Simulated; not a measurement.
# The substitutional impurity Hf_Si in SiC (P6_3mc) at charge 0, part 2 of 2

How does the lattice of SiC (P6_3mc) respond to Hf_Si at charge 0, and which states lie at the filling edge? The model is a cell of 108 host atoms with 1 Si taken out and 1 Hf put in.

Plane-wave PAW DFT, r2SCAN; relaxation and single points of a defect supercell.

So far: The structure; Relaxation, r2SCAN.

## Step 3: Levels and charges at this geometry

Level of this step: plane-wave PAW DFT, r2SCAN; single point of a neutral defect supercell on the structure relaxed with r2SCAN; PAW set soft_1.

Defect states can disperse in a cell of this size, so the energy is taken again at a 2×2×2 shifted mesh, on the relaxed structure. This run also reports how far each state near the gap is spread.

The sampling is now a 2×2×2 shifted mesh.

Contents of q0.point/input.yaml:

```yaml
crystal:
  checkpoint: "../q0.relax.run"
  host: checkpoint
basis:
  ecutwfc: 500
  xc_grid: 2
hamiltonian:
  xc: r2scan
  pseudopotentials: { kind: paw, paw: { folder: soft_1 } }
kpoints:
  mp_grid: { grid: [2, 2, 2], shift: [0.5, 0.5, 0.5] }
scf:
  occupations: { method: fermi_dirac, width: 0.01 }
  max_iter: 60
output:
  forces: true
  eigenvalues: true
  charged_corrections:
    epsilon: [7.09, 7.09, 7.35]
    static_epsilon: [10.43, 10.43, 10.95]
    defect_position: [0.666667, 0.666667, 0.499722]
  eigenstates: { localisation: true }
  populations: true
  band_densities: [{ bands: [v1, v1] }, { bands: [c1, c1] }]
  write_density: true
  write_potential: true
  volumetric_format: npy
  elf: true
checkpoint:
  read: "../q0.relax.run"
  write: "../q0.point.run"
  compress: false
  write_wavefunctions: false
  write_every: 100000
```

Launch:

```sh
> dft run input.yaml --threads 4 --pin off --max-ram 15073MiB --backend cpu --events-out ev --progress --plain --runs-dir out
```

Numbers of over 12 decimals in the logs are rounded to 6 here.

Log:

```text
[...]
crystal.checkpoint: the structure is that of <dir>, a `relax` run, at its step 6: its result, under r2scan at a charge of 0 e; 108 atoms read, 0 with a starting moment; crystal.structure_sha256 for this input is
[...]
Crystal: 108 atoms, lattice volume = 1116.095 Å³
Basis set: ecut = 500 eV, 28399 PW (Γ), exchange–correlation on 144×144×240 points (8 copies of the dense FFT grid, shifted against one another)
Bands: 335, of which v1, the nominal top of the filled ones, is band 227 counted from 1 (226 counted from 0)
Symmetry: 1 space group operations
[...]
k-points: 4 of 8 (time reversal used)
[...]
SCF iter   7: F=-63224.748640 eV  HF=-63224.748640 eV  |F-HF|=1.16e-8  |Δ(HF+E_count)|=   1.06e-7  Δρ=1.83e-6  dr2=2.85e-8  dr2_τ=2.36e-9  ethr=2.20e-11  ⟨swp⟩=14.0  Hψ=10345  notcnv=0
SCF 1 converged in 7 iterations: F = -63224.748640 eV  dr2 = 2.85e-8
[...]
SCF converged after 7 iterations
Free energy (F): -63224.748640 eV
[...]
Internal energy: -63224.748640 eV  (E = F + TS)
E sigma→0 (E₀):  -63224.748640 eV
Fermi energy:    10.887980 eV
[...]
--- Forces (eV/Å), atoms counted from 1 ---
  atom   1  Si     0.04440008    -0.02457100     0.03866780
  atom   2  Si    -0.04597164     0.03277083     0.03146018
  [... 2 atoms left out ...]
  atom   5  Si    -0.07050152    -0.05563788    -0.03099829
  [... 23 atoms left out ...]
  atom  29  Si     0.08501304    -0.05246977    -0.03069310
  [... 23 atoms left out ...]
  atom  53  Si     0.01759853     0.09274456    -0.02726523
  [... 5 atoms left out ...]
  atom  59  C     -0.20555037    -0.02359448    -0.10155901
  [... 5 atoms left out ...]
  atom  65  Si     0.06926963     0.01164918     0.05047177
  [... 5 atoms left out ...]
  atom  71  C     -0.12806822     0.06766119    -0.04402887
  [... 17 atoms left out ...]
  atom  89  Si     0.08594944    -0.04246296    -0.03063922
  [... 11 atoms left out ...]
  atom 101  Hf     0.31325278    -0.15245382     0.21626933
  [... 2 atoms left out ...]
  atom 104  C      0.07434942    -0.05153636    -0.09833847
  [... 2 atoms left out ...]
  atom 107  C     -0.09745539     0.17470692    -0.10515857
  [... 1 atom left out ...]
  max |Σ_I F_I| component: 6.85e-2 eV/Å
--- Band table (eV) ---
[...]
[... further k-points left out ...]
--- Löwdin populations: 108 sites ---
  site symbol       q [e]
     0     Si      2.9319
     1     Si      2.9368
  [... 2 atoms left out ...]
     4     Si      2.9478
  [... 23 atoms left out ...]
    28     Si      2.9439
  [... 23 atoms left out ...]
    52     Si      2.9477
  [... 5 atoms left out ...]
    58      C      4.9842
  [... 5 atoms left out ...]
    64     Si      2.9461
  [... 5 atoms left out ...]
    70      C      4.9830
  [... 17 atoms left out ...]
    88     Si      2.9438
  [... 11 atoms left out ...]
   100     Hf     24.9269
  [... 2 atoms left out ...]
   103      C      4.9860
  [... 2 atoms left out ...]
   106      C      4.9844
  [... 1 atom left out ...]
  spilling = 0.009673 (of n_electrons = 454.000000)
--- Band densities, each state counted as filled ---
  window                                       electrons  max residual (eV)  cut levels
  bands: [v1, v1]                               2.000000             3.3e-9           0
  bands: [c1, c1]                               2.000000             4.7e-4           0
```

Wall time 4.4 min (4 threads of Arm Neoverse V1, shared host); peak memory 8.2 GiB; 17 min of CPU time.

The column dr2 measures how far the density is from self-consistency, as an energy; F and HF (Harris–Foulkes) agree once it is small.

Under r2SCAN at a 2×2×2 shifted mesh the largest force component on this structure is 0.31 eV/Å, so it isn't at rest in these settings.

From eigenstates.tsv, first k-point; energies on the run's zero. The participation number counts the atoms that a state is spread over, of 108; bands count from 0.

```csv
spin,band,energy (eV),occupation,participation,largest share on,share
both,221,9.057,2.00,74.0,C107,0.03
both,222,9.125,2.00,69.6,C71,0.04
both,223,9.210,2.00,72.0,C93,0.03
both,224,9.263,2.00,47.6,C107,0.07
both,225,9.340,2.00,20.6,C59,0.12
both,226,9.412,2.00,45.6,C104,0.08
both,227,12.348,0.00,72.6,Hf101,0.06
both,228,12.417,0.00,93.2,Hf101,0.03
both,229,12.669,0.00,78.0,Hf101,0.05
both,230,12.706,0.00,83.7,Hf101,0.05
both,231,12.914,0.00,86.8,Hf101,0.05
```

Under r2SCAN at the first k-point of a 2×2×2 shifted mesh, the highest filled state is spread over 46 of 108 atoms, and the lowest empty one, 2.94 eV above it, is spread over 73 of 108 atoms.

Löwdin populations of the atoms near the centre, and their excess over far atoms of the same element, which can also hold differences between inequivalent host sites (the log counts sites from 0):

```csv
atom,distance from the centre (Å),electrons,excess
Hf101,0.04,24.927,-
C59,2.06,4.984,0.006
C107,2.06,4.984,0.006
C71,2.08,4.983,0.005
C104,2.11,4.986,0.008
Si89,3.10,2.944,0.003
Si29,3.10,2.944,0.003
Si53,3.10,2.948,0.007
```

Smooth density of the highest filled band in the ac plane at fractional y = 0.667, through the centre, with atoms of Si and C and Hf within 0.45 Å of it.

Ten steps, logarithmic in the rise over the least value, from '0' (0.000 Å⁻³) to '9' (0.064 Å⁻³), each cell a mean:
```
21111111211111111211111111
43200013443100024543100124
65310134564210245664201245
55321234554211245654211345
22100012221100122322100112
00012100000122100000122100
00134420000234320000234210
00134421000134320001244310
00012210000011100000012100
00111000001111101221221000
02343221011234336764443110
02443332111234556865543111
11111111121112455355421001
33100002342100257875300012
54310023553210258996300234
43210124443212358974211345
11000011111001357875211111
00012210000123112321123200
00234310001344310001344200
00244310001344200001343200
00011100001121000000111000
00001110000011110000011110
00123432000123431000134321
01234432101234432012334431
```
Columns run along a (9.2 Å), rows up along c (15.1 Å). Atoms in or near the plane, at fractional coordinates: Si at (0.00, 0.50), Si at (0.00, 0.00), C at (0.00, 0.87), C at (0.00, 0.37), Si at (0.33, 0.50), Si at (0.33, 0.00), C at (0.33, 0.87), C at (0.33, 0.37), Hf at (0.67, 0.50), Si at (0.67, 0.00), C at (0.67, 0.87), C at (0.67, 0.36).

Smooth density of the lowest empty band in the ac plane at fractional y = 0.667, through the centre, with atoms of Si and C and Hf within 0.45 Å of it.

Values in units of 1e-2 Å⁻³, 13 rows by 16 columns, each cell a mean:
```
0.1 0.1 0.1 0.2 0.2 0.2 0.1 0.1 0.1 0.1 0.1 0.1 0.1 0.1 0.1 0.1
0.2 0.1 0.1 0.1 0.2 0.5 0.2 0.1 0.1 0.1 0.3 0.2 0.1 0.1 0.1 0.2
0.1 0.1 0.4 0.3 0.1 0.2 0.1 0.1 0.2 0.1 0.1 0.1 0.1 0.2 0.1 0.1
0.1 0.1 0.2 0.2 0.1 0.1 0.1 0.2 0.2 0.1 0.1 0.1 0.1 0.1 0.2 0.1
0.4 0.4 0.1 0.4 0.7 0.7 0.5 0.2 0.2 0.8 1.3 1.3 0.8 0.2 0.3 0.5
0.4 0.2 0.1 0.1 0.4 0.6 0.4 0.1 0.2 0.7 1.5 1.6 0.7 0.2 0.2 0.4
0.1 0.1 0.1 0.1 0.1 0.1 0.4 0.6 0.6 0.8 1.7 1.0 0.6 0.6 0.5 0.2
0.2 0.1 0.1 0.1 0.2 0.3 0.2 0.2 0.3 0.3 0.6 0.3 0.3 0.3 0.2 0.1
0.2 0.2 0.2 0.1 0.2 0.3 0.2 0.1 0.1 0.1 0.2 0.2 0.2 0.2 0.1 0.1
0.0 0.1 0.1 0.1 0.0 0.0 0.1 0.2 0.2 0.1 0.0 0.1 0.2 0.2 0.1 0.0
0.1 0.1 0.1 0.1 0.2 0.2 0.2 0.1 0.1 0.1 0.2 0.2 0.2 0.1 0.1 0.1
0.2 0.2 0.1 0.2 0.4 0.4 0.3 0.1 0.1 0.2 0.3 0.4 0.2 0.1 0.2 0.2
0.1 0.1 0.1 0.1 0.1 0.1 0.1 0.1 0.1 0.1 0.1 0.1 0.1 0.0 0.1 0.1
```
Columns run along a (9.2 Å), rows up along c (15.1 Å). Atoms in or near the plane, at fractional coordinates: Si at (0.00, 0.50), Si at (0.00, 0.00), C at (0.00, 0.87), C at (0.00, 0.37), Si at (0.33, 0.50), Si at (0.33, 0.00), C at (0.33, 0.87), C at (0.33, 0.37), Hf at (0.67, 0.50), Si at (0.67, 0.00), C at (0.67, 0.87), C at (0.67, 0.36).

Valence density in the ac plane at fractional y = 0.667, through the centre, with atoms of Si and C and Hf within 0.45 Å of it. It is the smooth field of the valence electrons, not physical close to the nuclei.

Values in e/Å³, 13 rows by 16 columns, each cell a mean:
```
 1  0  0  0  0  1  0  0  0  0  1  0  0  0  0  0
 2  1  0  0  1  2  1  0  0  1  2  1  1  0  1  1
 0  0  0  0  0  0  0  0  0  0  0  0  0  0  0  0
 0  0  1  0  0  0  0  0  1  0  0  0  0  1  0  0
 0  0  0  0  0  0  0  0  0  0  0  0  0  0  0  0
 0  0  0  0  0  0  0  0  0  0  1  1  0  0  0  0
 0  0  0  0  0  0  0  0  0  3 23 13  1  0  0  0
 1  0  0  0  1  1  1  0  0  0  1  1  0  0  0  1
 1  1  0  0  1  1  1  0  0  1  1  1  1  0  0  1
 0  0  0  0  0  0  0  0  0  0  0  0  0  0  0  0
 0  0  1  1  0  0  0  1  1  0  0  0  0  1  0  0
 0  0  0  0  0  0  0  0  0  0  0  0  0  0  0  0
 0  0  0  0  0  0  0  0  0  0  0  0  0  0  0  0
```
Columns run along a (9.2 Å), rows up along c (15.1 Å). Atoms in or near the plane, at fractional coordinates: Si at (0.00, 0.50), Si at (0.00, 0.00), C at (0.00, 0.87), C at (0.00, 0.37), Si at (0.33, 0.50), Si at (0.33, 0.00), C at (0.33, 0.87), C at (0.33, 0.37), Hf at (0.67, 0.50), Si at (0.67, 0.00), C at (0.67, 0.87), C at (0.67, 0.36).

## Step 4: Summary of results

```
charge                                                                 : 0
total moment                                                           : none, the run has no spin polarisation
energy gained in the first finished relaxation of this state as set up : 5.28 eV, from the randomly displaced start
largest displacement from the ideal sites                              : 0.21 Å
neighbours of Hf101                                                    : C 2.07, C 2.08, C 2.08, C 2.08, Si 3.09, Si 3.09, Si 3.10, Si 3.10, Si 3.10, Si 3.12, Si 3.12, Si 3.12, Si 3.12, Si 3.14 Å
move of Hf101 off its site                                             : 0.04 Å
highest filled state at the first k-point                              : spread over 46 of 108 atoms
lowest empty state at the first k-point                                : 2.94 eV above it, spread over 73 of 108 atoms
```

What this shows: At charge 0 the cell relaxes by 5.28 eV from its start (a figure that depends in part on that start) in its first finished relaxation; after the last one (r2SCAN) atoms stand up to 0.21 Å from the ideal sites; at the first k-point the highest filled state is spread over 46 of 108 atoms and the lowest empty one lies 2.94 eV above it. place-levels (r2SCAN) holds charge 0 at 0 μB, and puts (+1/0) at -0.11 eV (with band filling) and (0/−1) at 2.41 eV (with band filling) above the valence top, with a gap of 2.37 eV. The energy fell by 5.280 eV from the randomly displaced start; against the sites as typed, C104 ends farthest off, by 0.21 Å. What this leaves open: r2SCAN makes the gap too small and tends to spread out bound carriers; spin–orbit coupling, which can matter with heavy atoms, is left out; force components of up to 0.31 eV/Å remain in a run at the final settings.

[Logs are printed without paths, hosts, clocks, repeated set-up lines and the standing remarks that a program may print on its own settings, such as how far it seeks lower states.]

[Hosts, paths, dates, database ids (printed as entryN), source tags and the programs' standing remarks are cut or masked in the printed files.]

[A defect's name tells the site on which it was built; relaxed atoms can leave that site.]

[For some hosts the program warned that the k-mesh of the response run may be too coarse for force constants and the static dielectric constant; such warnings are not shown here.]
